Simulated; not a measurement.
# V_O (−1) in a 54-atom cell of SrO (Fm-3m)

One charge state (−1) of a vacancy in SrO (Fm-3m), run in a cell of 54 host atoms with 1 O taken out.

Method: plane-wave PAW DFT, r2SCAN; relaxation and single points of a defect supercell at fixed charge in a uniform background.

### 1. Set-up

The cell holds 53 atoms: 27 Sr and 26 O. Cell: a = 11.275 Å, b = 11.275 Å, c = 11.275 Å, α = 60.0°, β = 60.0°, γ = 60.0°. It derives from SrO (space group Fm-3m). Nearest the centre at fractional (0.667, 0.667, 0.333): Sr27 at 2.66 Å, Sr43 at 2.66 Å, Sr31 at 2.66 Å, Sr45 at 2.66 Å, Sr33 at 2.66 Å, Sr49 at 2.66 Å, O46 at 3.76 Å, O34 at 3.76 Å. The cell carries charge −1.

As a file:

```xyz
53
Lattice="0.0000 7.9726 7.9726 7.9726 0.0000 7.9726 7.9726 7.9726 0.0000" Properties=species:S:1:pos:R:3 pbc="T T T"
Sr    2.6575    2.6575    2.6575
O     0.0000    0.0000    0.0000
Sr    5.3151    5.3151    2.6575
O     2.6575    2.6575    0.0000
Sr    7.9726    7.9726    2.6575
O     5.3151    5.3151    0.0000
Sr    5.3151    2.6575    5.3151
O     2.6575    0.0000    2.6575
Sr    7.9726    5.3151    5.3151
O     5.3151    2.6575    2.6575
Sr   10.6302    7.9726    5.3151
O     7.9726    5.3151    2.6575
Sr    7.9726    2.6575    7.9726
O     5.3151    0.0000    5.3151
Sr   10.6302    5.3151    7.9726
O     7.9726    2.6575    5.3151
Sr   13.2877    7.9726    7.9726
O    10.6302    5.3151    5.3151
Sr    2.6575    5.3151    5.3151
O     0.0000    2.6575    2.6575
Sr    5.3151    7.9726    5.3151
O     2.6575    5.3151    2.6575
Sr    7.9726   10.6302    5.3151
O     5.3151    7.9726    2.6575
Sr    5.3151    5.3151    7.9726
O     2.6575    2.6575    5.3151
Sr    7.9726    7.9726    7.9726
O     5.3151    5.3151    5.3151
Sr   10.6302   10.6302    7.9726
O     7.9726    7.9726    5.3151
Sr    7.9726    5.3151   10.6302
O     5.3151    2.6575    7.9726
Sr   10.6302    7.9726   10.6302
O     7.9726    5.3151    7.9726
Sr   13.2877   10.6302   10.6302
O    10.6302    7.9726    7.9726
Sr    2.6575    7.9726    7.9726
O     0.0000    5.3151    5.3151
Sr    5.3151   10.6302    7.9726
O     2.6575    7.9726    5.3151
Sr    7.9726   13.2877    7.9726
O     5.3151   10.6302    5.3151
Sr    5.3151    7.9726   10.6302
O     2.6575    5.3151    7.9726
Sr    7.9726   10.6302   10.6302
O     5.3151    7.9726    7.9726
Sr   10.6302   13.2877   10.6302
O     7.9726   10.6302    7.9726
Sr    7.9726    7.9726   13.2877
O     5.3151    5.3151   10.6302
Sr   10.6302   10.6302   13.2877
Sr   13.2877   13.2877   13.2877
O    10.6302   10.6302   10.6302
```

Screening for the image-charge correction: ε∞ = 3.86, ε0 = 21.43, computed on the host (DFPT, PBEsol, on the r2SCAN cell), and a cell off the functional's own equilibrium shifts the ionic part.

The relaxed host is scaled by +3.0 % along all axes; the dielectric constants are those of the unstrained host.

The cell's shortest repeat is 11.3 Å.

Spin is on, and the cell's moment is fixed at 1 μB.

### 2. Geometry, r2SCAN

Random displacements of about 0.05 Å break the site symmetry at the start, so that the relaxation can reach a distorted minimum if there is one. Forces are taken at one point at (¼, ¼, ¼). The cell holds 1 electron more than the neutral one, with a uniform background that keeps it neutral on the whole. The electron count is odd, so at least one spin is unpaired; this run locks the moment at 1 μB.

qm1_M1.relax/input.yaml

```yaml
crystal:
  lattice:
    - [0.0, 2.65754005, 2.65754005]
    - [2.65754005, 0.0, 2.65754005]
    - [2.65754005, 2.65754005, 0.0]
  atoms:
    - { symbol: Sr, position: [0.5, 0.5, 0.5] }
    - { symbol: O, position: [0.0, 0.0, 0.0] }
  supercell: [3, 3, 3]
  defects: [{ vacancy: 51 }]
total_charge: -1
basis:
  ecutwfc: 500
  xc_grid: 2
hamiltonian:
  xc: r2scan
  pseudopotentials: { kind: paw, paw: { folder: soft_1 } }
kpoints:
  mp_grid: { grid: [1, 1, 1], shift: [0.25, 0.25, 0.25] }
magnetization:
  spin_polarized: true
  initial_magnetization: 1
  spin_locking: { lock_magnetization: hard }
scf:
  occupations: { method: fixed }
  max_iter: 100
output:
  forces: true
  charged_corrections: { epsilon: 3.86, static_epsilon: 21.43 }
relax:
  f_tol: 0.02
  max_steps: 80
  random_displacement: { amplitude: 0.05, seed: 57 }
checkpoint:
  write: "../qm1_M1.relax.run"
  compress: false
  write_wavefunctions: true
  write_every: 100000
```

Command:

```console
$ dft run input.yaml --threads 4 --pin off --max-ram 15073MiB --backend cpu --events-out ev --progress --plain --runs-dir out
```

Numbers of over 12 decimals in the logs are rounded to 6 here.

The log of the run:

```text
[... repeated set-up lines and file paths are left out, and long positions are rounded to six places ...]
Warning: This run holds its total moment fixed (magnetization.spin_locking.lock_magnetization: hard) and mixes its density by anderson or broyden (scf.mixing.algorithm, typed or taken by auto). [...]
Engine: dft, aarch64-unknown-linux-gnu
Pseudopotentials: kind: paw
Pseudopotential: Sr, paw, valence charge 10, recommended cutoff 500 eV (meta_gga), soft_1/Sr.paw
Pseudopotential: O, paw, valence charge 6, recommended cutoff 500 eV (meta_gga), soft_1/O.paw
Functional definition: r2SCAN
  parameter k0 = 0.174
  parameter k1 = 0.065
  parameter a1 = 4.9479
  exchange = r2scan_x(k0 = k0, k1 = k1, a1 = a1)
  correlation = r2scan_c
Crystal: 53 atoms, lattice volume = 1013.522 Å³
Basis set: ecut = 500 eV, 25821 PW (Γ), exchange–correlation on 180×180×180 points (8 copies of the dense FFT grid, shifted against one another)
Bands: 267, of which v1, the nominal top of the filled ones, is band 214 counted from 1 (213 counted from 0)
Symmetry: 1 space group operations
k-points: 1
Non-local potential: Sr, projectors of the file, l = 0: 3, l = 1: 2, l = 2: 2
Non-local potential: O, projectors of the file, l = 0: 2, l = 1: 2, l = 2: 1
PAW form: soft (Blöchl's): semilocal exchange-correlation on the pseudo side does not see the compensation charge
PAW frozen core: Sr, regenerated for the run's functional (the file was generated under x = pbe(κ = 0.804, μ = 0.219515), c = pbe(β = 0.066725))
PAW frozen core: O, regenerated for the run's functional (the file was generated under x = pbe(κ = 0.804, μ = 0.219515), c = pbe(β = 0.066725))
PAW one-centre angular grid: Sr, 302 points (default); XC on 160 Gauss nodes
PAW one-centre angular grid: O, 302 points (default); XC on 160 Gauss nodes
Initial density: superposition of atomic densities (chi_scale 0.1, normalization cell, long waves kept (reshape's long-wave potential 0.32 eV rms))
Starting moments: Σ|m| = 1 μB on 53 of 53 sites
Initial wavefunctions: pseudopotential atomic-orbital guess
Functional: x = r2scan, c = r2scan; τ floored in thin density (d = 2e-4 eV/Å³)
SCF iter   1: F=—  HF=-110851.350066 eV  |F-HF|=—  |Δ(HF+E_count)|=         —  Δρ=4.35e-2 (↑4.35e-2 ↓4.27e-2)  dr2=6.87e1  dr2_τ=5.03e-1  dr2_m=1.69e-2  M=1.000 μB ∫|m|=1.019 μB  β_m=1.20  ethr=3.10e-3  ⟨swp⟩=14.0  Hψ=3150  notcnv=0  defer=102
preconditioner: auto → Resta (q_TF=auto, 2.362 Å⁻¹)  ε∞=3.1  [insulator: Δε(μ)=0.117 eV  Ē_g=15.593 eV  n_scr=228 (ndim 8)  ℏωp=22.5 eV  f_vac=0.000  ε∞_Penn≈3.1]
spin=Collinear: Resta preconditioning applied to the charge; magnetization (m = ρ↑ − ρ↓) channel mixes plain (no charge-response kernel on spin).
SCF iter   2: F=—  HF=-110843.424266 eV  |F-HF|=—  |Δ(HF+E_count)|=    7.93e0  Δρ=1.43e-2 (↑1.43e-2 ↓1.43e-2)  dr2=1.06e1  dr2_τ=2.63e-1  dr2_m=1.42e-3  M=1.000 μB ∫|m|=1.108 μB  β_m=1.20  ethr=3.10e-3  ⟨swp⟩=8.0  Hψ=1487  notcnv=0  defer=100  κ⁻¹=1.0e0(r=1)
SCF iter   3: F=—  HF=-110843.550028 eV  |F-HF|=—  |Δ(HF+E_count)|=   1.26e-1  Δρ=9.37e-3 (↑9.34e-3 ↓9.37e-3)  dr2=4.75e0  dr2_τ=3.36e-2  dr2_m=1.10e-3  M=1.000 μB ∫|m|=1.148 μB  β_m=1.20  ethr=2.48e-3  ⟨swp⟩=5.0  Hψ=912  notcnv=0  defer=101  κ⁻¹=2.7e-2(r=2)
SCF iter   4: F=—  HF=-110845.030157 eV  |F-HF|=—  |Δ(HF+E_count)|=    1.48e0  Δρ=3.98e-3 (↑3.98e-3 ↓3.95e-3)  dr2=8.19e-1  dr2_τ=5.53e-3  dr2_m=1.27e-3  M=1.000 μB ∫|m|=1.255 μB  β_m=1.20  ethr=1.11e-3  ⟨swp⟩=6.5  Hψ=844  notcnv=0  defer=101  κ⁻¹=5.8e-3(r=3)
SCF iter   5: F=—  HF=-110845.203902 eV  |F-HF|=—  |Δ(HF+E_count)|=   1.74e-1  Δρ=2.25e-3 (↑2.23e-3 ↓2.25e-3)  dr2=2.44e-1  dr2_τ=2.20e-3  dr2_m=4.29e-4  M=1.000 μB ∫|m|=1.257 μB  β_m=1.20  ethr=1.92e-4  ⟨swp⟩=5.0  Hψ=786  notcnv=0  defer=102  κ⁻¹=1.3e-3(r=4)
SCF iter   6: F=—  HF=-110845.249997 eV  |F-HF|=—  |Δ(HF+E_count)|=   4.61e-2  Δρ=8.67e-4 (↑8.67e-4 ↓8.45e-4)  dr2=2.20e-2  dr2_τ=4.18e-4  dr2_m=7.45e-4  M=1.000 μB ∫|m|=1.218 μB  β_m=1.20  ethr=5.71e-5  ⟨swp⟩=5.5  Hψ=702  notcnv=0  defer=103  κ⁻¹=1.5e-4(r=5)
SCF iter   7: F=—  HF=-110845.259274 eV  |F-HF|=—  |Δ(HF+E_count)|=   9.28e-3  Δρ=4.65e-4 (↑4.54e-4 ↓4.65e-4)  dr2=7.85e-3  dr2_τ=1.01e-4  dr2_m=6.71e-5  M=1.000 μB ∫|m|=1.229 μB  β_m=1.20  ethr=5.15e-6  ⟨swp⟩=4.0  Hψ=755  notcnv=0  defer=103  κ⁻¹=9.2e-5(r=6)
SCF iter   8: F=—  HF=-110845.263935 eV  |F-HF|=—  |Δ(HF+E_count)|=   4.66e-3  Δρ=2.01e-4 (↑1.86e-4 ↓2.01e-4)  dr2=1.36e-3  dr2_τ=3.25e-5  dr2_m=1.64e-5  M=1.000 μB ∫|m|=1.236 μB  β_m=1.20  ethr=1.84e-6  ⟨swp⟩=4.0  Hψ=743  notcnv=0  defer=103  κ⁻¹=1.9e-5(r=7)
SCF iter   9: F=—  HF=-110845.264717 eV  |F-HF|=—  |Δ(HF+E_count)|=   7.81e-4  Δρ=8.32e-5 (↑8.32e-5 ↓8.24e-5)  dr2=2.44e-4  dr2_τ=4.18e-6  dr2_m=4.24e-6  M=1.000 μB ∫|m|=1.228 μB  β_m=1.20  ethr=3.18e-7  ⟨swp⟩=3.5  Hψ=769  notcnv=0  defer=103  κ⁻¹=4.0e-6(r=8)
SCF iter  10: F=—  HF=-110845.264872 eV  |F-HF|=—  |Δ(HF+E_count)|=   1.55e-4  Δρ=4.81e-5 (↑4.80e-5 ↓4.81e-5)  dr2=6.91e-5  dr2_τ=1.09e-6  dr2_m=1.16e-6  M=1.000 μB ∫|m|=1.224 μB  β_m=1.20  ethr=5.71e-8  ⟨swp⟩=4.0  Hψ=766  notcnv=0  defer=103  κ⁻¹=1.1e-5(r=8)
SCF iter  11: F=—  HF=-110845.264909 eV  |F-HF|=—  |Δ(HF+E_count)|=   3.76e-5  Δρ=3.15e-5 (↑3.15e-5 ↓2.87e-5)  dr2=3.16e-5  dr2_τ=4.05e-7  dr2_m=2.00e-7  M=1.000 μB ∫|m|=1.223 μB  β_m=1.20  ethr=1.62e-8  ⟨swp⟩=4.0  Hψ=766  notcnv=0  defer=103  κ⁻¹=2.2e-6(r=8)
SCF iter  12: F=—  HF=-110845.264923 eV  |F-HF|=—  |Δ(HF+E_count)|=   1.37e-5  Δρ=1.53e-5 (↑1.53e-5 ↓1.38e-5)  dr2=9.35e-6  dr2_τ=1.08e-7  dr2_m=1.11e-7  M=1.000 μB ∫|m|=1.223 μB  β_m=1.20  ethr=2.34e-9  ⟨swp⟩=4.5  Hψ=1977  notcnv=0  κ⁻¹=5.9e-6(r=8)
SCF iter  13: F=—  HF=-110845.264925 eV  |F-HF|=—  |Δ(HF+E_count)|=   2.40e-6  Δρ=7.68e-6 (↑7.68e-6 ↓7.14e-6)  dr2=3.24e-6  dr2_τ=1.90e-8  dr2_m=4.38e-8  M=1.000 μB ∫|m|=1.222 μB  β_m=1.20  ethr=2.19e-9  ⟨swp⟩=7.0  Hψ=1407  notcnv=0  κ⁻¹=4.3e-6(r=8)
SCF iter  14: F=-110845.264925 eV  HF=-110845.264926 eV  |F-HF|=5.48e-7  |Δ(HF+E_count)|=   6.32e-7  Δρ=4.36e-6 (↑4.15e-6 ↓4.36e-6)  dr2=9.93e-7  dr2_τ=6.01e-9  dr2_m=2.53e-8  M=1.000 μB ∫|m|=1.222 μB  ethr=7.58e-10  ⟨swp⟩=6.5  Hψ=1352  notcnv=0
SCF 1 converged in 14 iterations: F = -110845.264925 eV  dr2 = 9.93e-7
  greatest PAW one-centre occupation: 0.989 electrons in one spin orbital (limit 2), on the Sr atom at site 42 (counted from 0), in its partial waves of l = 0
relax step   1: F+E_penalty+E_count = -110845.26492527 eV  Δ(F+E_penalty+E_count) = +0.000e0 eV  max|allowed force component| = 1.049e0 eV/Å  Δτ_max = 0.0000 Å  (14 SCF iters, dr2 threshold 1.00e-5 eV, accepted)
[... the SCF cycles and remarks between the steps are left out from here to the last step ...]
[...]
SCF iter   5: F=—  HF=-110845.814923 eV  |F-HF|=—  |Δ(HF+E_count)|=   7.05e-5  Δρ=1.93e-5 (↑1.93e-5 ↓1.74e-5)  dr2=1.69e-5  dr2_τ=1.51e-7  dr2_m=3.46e-7  M=1.000 μB ∫|m|=1.183 μB  β_m=1.20  ethr=2.57e-8  ⟨swp⟩=2.0  Hψ=815  notcnv=0  defer=93  κ⁻¹=1.1e-3(r=4)
SCF iter   6: F=—  HF=-110845.816024 eV  |F-HF|=—  |Δ(HF+E_count)|=   1.10e-3  Δρ=8.83e-6 (↑8.83e-6 ↓7.84e-6)  dr2=3.18e-6  dr2_τ=2.30e-8  dr2_m=8.02e-8  M=1.000 μB ∫|m|=1.183 μB  β_m=1.20  ethr=3.97e-9  ⟨swp⟩=2.0  Hψ=602  notcnv=0  defer=91  κ⁻¹=6.4e-4(r=5)
SCF iter   7: F=—  HF=-110845.816025 eV  |F-HF|=—  |Δ(HF+E_count)|=   1.13e-6  Δρ=5.14e-6 (↑5.14e-6 ↓4.21e-6)  dr2=7.19e-7  dr2_τ=5.39e-9  dr2_m=4.84e-8  M=1.000 μB ∫|m|=1.183 μB  β_m=1.20  ethr=7.44e-10  ⟨swp⟩=2.0  Hψ=764  notcnv=0  defer=91  κ⁻¹=1.4e-4(r=6)
SCF iter   8: F=—  HF=-110845.816025 eV  |F-HF|=—  |Δ(HF+E_count)|=   5.65e-7  Δρ=2.59e-6 (↑2.50e-6 ↓2.59e-6)  dr2=1.54e-7  dr2_τ=2.58e-9  dr2_m=6.02e-9  M=1.000 μB ∫|m|=1.183 μB  β_m=1.20  ethr=1.68e-10  ⟨swp⟩=3.0  Hψ=873  notcnv=0  defer=91  κ⁻¹=3.0e-5(r=7)
SCF iter   9: F=—  HF=-110845.816025 eV  |F-HF|=—  |Δ(HF+E_count)|=   7.34e-8  Δρ=1.75e-6 (↑1.75e-6 ↓1.52e-6)  dr2=6.89e-8  dr2_τ=1.12e-9  dr2_m=2.09e-9  M=1.000 μB ∫|m|=1.183 μB  β_m=1.20  ethr=2.34e-11  ⟨swp⟩=5.0  Hψ=1720  notcnv=0  κ⁻¹=6.9e-6(r=8)
SCF iter  10: F=-110845.816025 eV  HF=-110845.816025 eV  |F-HF|=5.47e-9  |Δ(HF+E_count)|=   2.26e-8  Δρ=8.65e-7 (↑8.65e-7 ↓8.27e-7)  dr2=2.64e-8  dr2_τ=2.80e-10  dr2_m=4.06e-10  M=1.000 μB ∫|m|=1.183 μB  ethr=1.61e-11  ⟨swp⟩=5.0  Hψ=1401  notcnv=0
SCF 20 converged in 10 iterations: F = -110845.816025 eV  dr2 = 2.64e-8
relax step  20: F+E_penalty+E_count = -110845.81602535 eV  Δ(F+E_penalty+E_count) = +9.832e-5 eV  max|allowed force component| = 1.175e-2 eV/Å  Δτ_max = 0.0044 Å  (10 SCF iters, accepted)
NSCF: frozen V_eff on 1 k-points
the band table was solved once a step of the walk had ended and its energy, with any forces and stress, was formed, with the checks that follow a solve (2836 applications of the Hamiltonian). They found nothing against the state; [...]
iter 1 solved again at ethr=6.19e-12 eV; its pass at ethr=3.10e-3 eV (dr2=2.64e-8 eV) is discarded
SCF iter   1: F=—  HF=-110845.816025 eV  |F-HF|=—  |Δ(HF+E_count)|=         —  Δρ=8.63e-7 (↑8.63e-7 ↓8.25e-7)  dr2=2.62e-8  dr2_τ=2.79e-10  dr2_m=4.05e-10  M=1.000 μB ∫|m|=1.183 μB  β_m=1.20  ethr=6.19e-12  ⟨swp⟩=1.0  Hψ=1490  notcnv=0
SCF iter   2: F=-110845.816025 eV  HF=-110845.816025 eV  |F-HF|=4.45e-9  |Δ(HF+E_count)|=   5.05e-9  Δρ=6.98e-7 (↑6.98e-7 ↓6.13e-7)  dr2=1.95e-8  dr2_τ=1.51e-10  dr2_m=1.19e-10  M=1.000 μB ∫|m|=1.183 μB  ethr=6.14e-12  ⟨swp⟩=3.0  Hψ=972  notcnv=0
SCF 21 converged in 2 iterations: F = -110845.816025 eV  dr2 = 1.95e-8
NSCF: frozen V_eff on 1 k-points
the band table was solved once a step of the walk had ended and its energy, with any forces and stress, was formed, with the checks that follow a solve (1915 applications of the Hamiltonian). They found nothing against the state; [...]
SCF converged after 2 iterations
Stability not checked: this state was not tested for a lower state beside it, because the mixer in use, unlike msr1, does not test its closes by its own steps (another_mixer; see scf.mixing.algorithm and scf.lower_state_search)
Magnetization: 1.0000 μB (214.0000 up, 213.0000 down)
Absolute magnetization: 1.1764 μB (∫|ρ↑−ρ↓|, with the PAW one-centre terms)
Spin contamination: 0.0006 ħ² per cell (⟨S²⟩ above its minimum at these occupations)
Per-site moments (μB) at R_I (Å): [(0.010312, 1.084168), (-0.00151658, 1.051351), (0.010311, 1.084077), [... 50 left out ...]
Free energy (F): -110845.816025 eV
Harris-Foulkes:  -110845.816025 eV  (|F-HF|=4.45e-9)
Internal energy: -110845.816025 eV  (E = F + TS)
E sigma→0 (E₀):  -110845.816025 eV
Fermi energy:    10.670875 (↑ 10.670875, ↓ 9.306889) eV
--- Per-component energies (eV) ---
  E_band       = -2405.329014
  E_kinetic    = 10716.801326
  E_local      = -25301.033284  (includes V_loc(G=0)·N_el)
  E_nonlocal   = 7614.016191
  E_hartree    = 6893.742092
  E_xc         = -6338.054280
  E_vxc        = -7320.434254  (∫ρ·V_xc dr)
  E_paw        = -77489.099498  (= ΣΔE_a)
  E_vpaw       = -2324.567360  (= ΣTr[D̂ρ^β])
  E_aug_tail   = 0.006541  (compensation charges beyond the density's cutoff)
  E_vtau       = 422.397576  (kinetic-family band-sum trace: ∫τ·v_τ [+ j·A + Jᵃ·Aᵃ] dr)
  E_ewald      = -26937.421667
  E_core_change = -4.773447  (= ΣΔE_core)
  E_smearing   = -0.000000  (= −TS)
  E_closure    = 0.000000  (closes the sum)
  E_deformation_potential = -16.907387  (in the stress; not in F)
  Σ components = -110845.816025   (vs F -110845.816025, Δ=0.00e0)
--- Forces (eV/Å), atoms counted from 1 ---
  atom   1  Sr     0.00873224    -0.00990438     0.00330448
  atom   2  O     -0.00386347     0.00501431    -0.00301712
  [... 24 atoms left out ...]
  atom  27  Sr     0.00744540    -0.00796923     0.00242011
  [... 3 atoms left out ...]
  atom  31  Sr    -0.00634002     0.00013961     0.00606132
  [... 1 atom left out ...]
  atom  33  Sr     0.00227880     0.00808953    -0.00657819
  [... 2 atoms left out ...]
  atom  36  O      0.00041400     0.00066388    -0.00216868
  [... 6 atoms left out ...]
  atom  43  Sr    -0.00191791     0.00907629    -0.00599303
  [... 1 atom left out ...]
  atom  45  Sr    -0.00844117    -0.00180918     0.00938544
  atom  46  O      0.00510582     0.00098685    -0.00641361
  [... 1 atom left out ...]
  atom  48  O      0.00184397    -0.00114544     0.00078182
  atom  49  Sr     0.00500327    -0.00384016    -0.00121066
  atom  50  O     -0.00469532     0.00472847     0.00097778
  [... 3 atoms left out ...]
  max |Σ_I F_I| component: 1.20e-2 eV/Å
--- Charged-cell corrections in eV (Makov–Payne, q = -1.000 e, ε = 21.430) ---
  F (periodic)     = -110845.816025  (uncorrected; the corrections below are reported, never added to it)
  E_corr1          = +0.096604  (monopole, q²α_M/2εL)
  F Makov-Payne    = -110845.719421  (F + E_corr1; no measured alignment; for a localised charge, not one spread in a band: unchecked)
  no potential alignment in this run, which stands beside a crystal: run the host's input off dft write-host-input, and read the two finished runs by dft place-levels (neither reads a slab, a wire or a sheet, whose cell leaves a vacuum)
--- Band table (eV) ---
  k-point 0 ↑: bands = ["-27.2110", "-27.1846", "-27.1807", "-27.1775", [... 259 left out ...] "13.8091", "14.0934", "14.0960", "14.1973"]
  k-point 0 ↓: bands = ["-27.2006", "-27.1745", "-27.1705", "-27.1676", [... 259 left out ...] "13.8369", "14.1316", "14.1345", "14.2211"]
--- Relaxed structure (20 steps of the walk, 16 accepted, 0 SCFs on fresh bases) ---
  F+E_penalty+E_count = -110845.81602535 eV   max|allowed force component| = 1.175e-2 eV/Å
  atoms:
    - { symbol: Sr, position: [0.167414, 0.166062, 0.167736] }
    - { symbol: O, position: [9.881245998709647e-5, 0.001196, -0.000776] }
    [... 24 atoms left out ...]
    - { symbol: Sr, position: [0.493650, 0.492501, 0.506947] }
    [... 3 atoms left out ...]
    - { symbol: Sr, position: [0.492493, 0.840612, 0.160032] }
    [... 1 atom left out ...]
    - { symbol: Sr, position: [0.493325, 0.841349, 0.506486] }
    [... 2 atoms left out ...]
    - { symbol: O, position: [0.331513, 0.667055, 0.668640] }
    [... 6 atoms left out ...]
    - { symbol: Sr, position: [0.840411, 0.493813, 0.158909] }
    [... 1 atom left out ...]
    - { symbol: Sr, position: [0.840084, 0.493389, 0.507797] }
    - { symbol: O, position: [0.667288, 0.331980, 0.332352] }
    [... 1 atom left out ...]
    - { symbol: O, position: [0.666981, 0.331359, 0.668833] }
    - { symbol: Sr, position: [0.841259, 0.840355, 0.159628] }
    - { symbol: O, position: [0.666057, 0.667268, -0.001721] }
    [... 3 atoms left out ...]
```

Run time: 16 min. Hardware: 4 threads of Arm Neoverse V2, shared host; peak memory 4.2 GiB.

Relaxation path:

```
step  energy less that of the first step (eV)  largest force component (eV/Å)
   1                                   0.0000                          1.0492
   2                                  -0.3794                          0.5053
   3                                  -0.5452                          0.0740
   4                                  -0.5491                          0.0277
   5                                  -0.5478                          0.0381
   6                                  -0.5502                          0.0081
   7                                  -0.5503                          0.0053
   8                                  -0.5504                          0.0034
   9                                  -0.5504                          0.0033
  10                                  -0.5505                          0.0028
  11                                  -0.5505                          0.0039
  12                                  -0.5489                          0.0322
  13                                  -0.5506                          0.0057
  14                                  -0.5450                          0.0622
  15                                  -0.5507                          0.0061
  16                                  -0.5508                          0.0067
  17                                  -0.5497                          0.0316
  18                                  -0.5510                          0.0058
  19                                  -0.5512                          0.0050
  20                                  -0.5511                          0.0118
```

Relaxation steps 5, 12, 14, 17 were tried and not accepted.

The atoms that moved most (Å, from the sites as typed, ahead of the random displacement, the mean shift of all atoms taken out):

```
atom      dx      dy      dz  length
Sr27  -0.007   0.003  -0.115   0.115
Sr49  -0.002   0.005   0.115   0.115
Sr45   0.007   0.114  -0.003   0.115
Sr31   0.003  -0.114  -0.006   0.115
Sr33   0.113  -0.003   0.006   0.114
Sr43  -0.113  -0.007   0.003   0.114
 O48  -0.001   0.018  -0.018   0.025
 O14  -0.018   0.001   0.017   0.025
```

The largest force component ends at 0.0118 eV/Å, within the tolerance of 0.02 eV/Å. The energy fell by 0.55 eV, counted from the randomly displaced start.

Neighbours of the ideal centre at the end:

```
atom  distance (Å)
Sr27         2.768
Sr43         2.769
Sr31         2.770
Sr33         2.773
Sr45         2.774
Sr49         2.777
 O46         3.776
 O34         3.776
 O50         3.778
 O36         3.780
 O10         3.781
 O48         3.782
 O53         3.783
 O22         3.783
 O38         3.784
 O14         3.785
```

[end of part 1 of 2]

[Logs are printed without paths, hosts, clocks, repeated set-up lines and the standing remarks that a program may print on its own settings, such as how far it seeks lower states.]

[Hosts, paths, dates, database ids (printed as entryN), source tags and the programs' standing remarks are cut or masked in the printed files.]

[A defect's name tells the site on which it was built; relaxed atoms can leave that site.]

[For some hosts the program warned that the k-mesh of the response run may be too coarse for force constants and the static dielectric constant; such warnings are not shown here.]
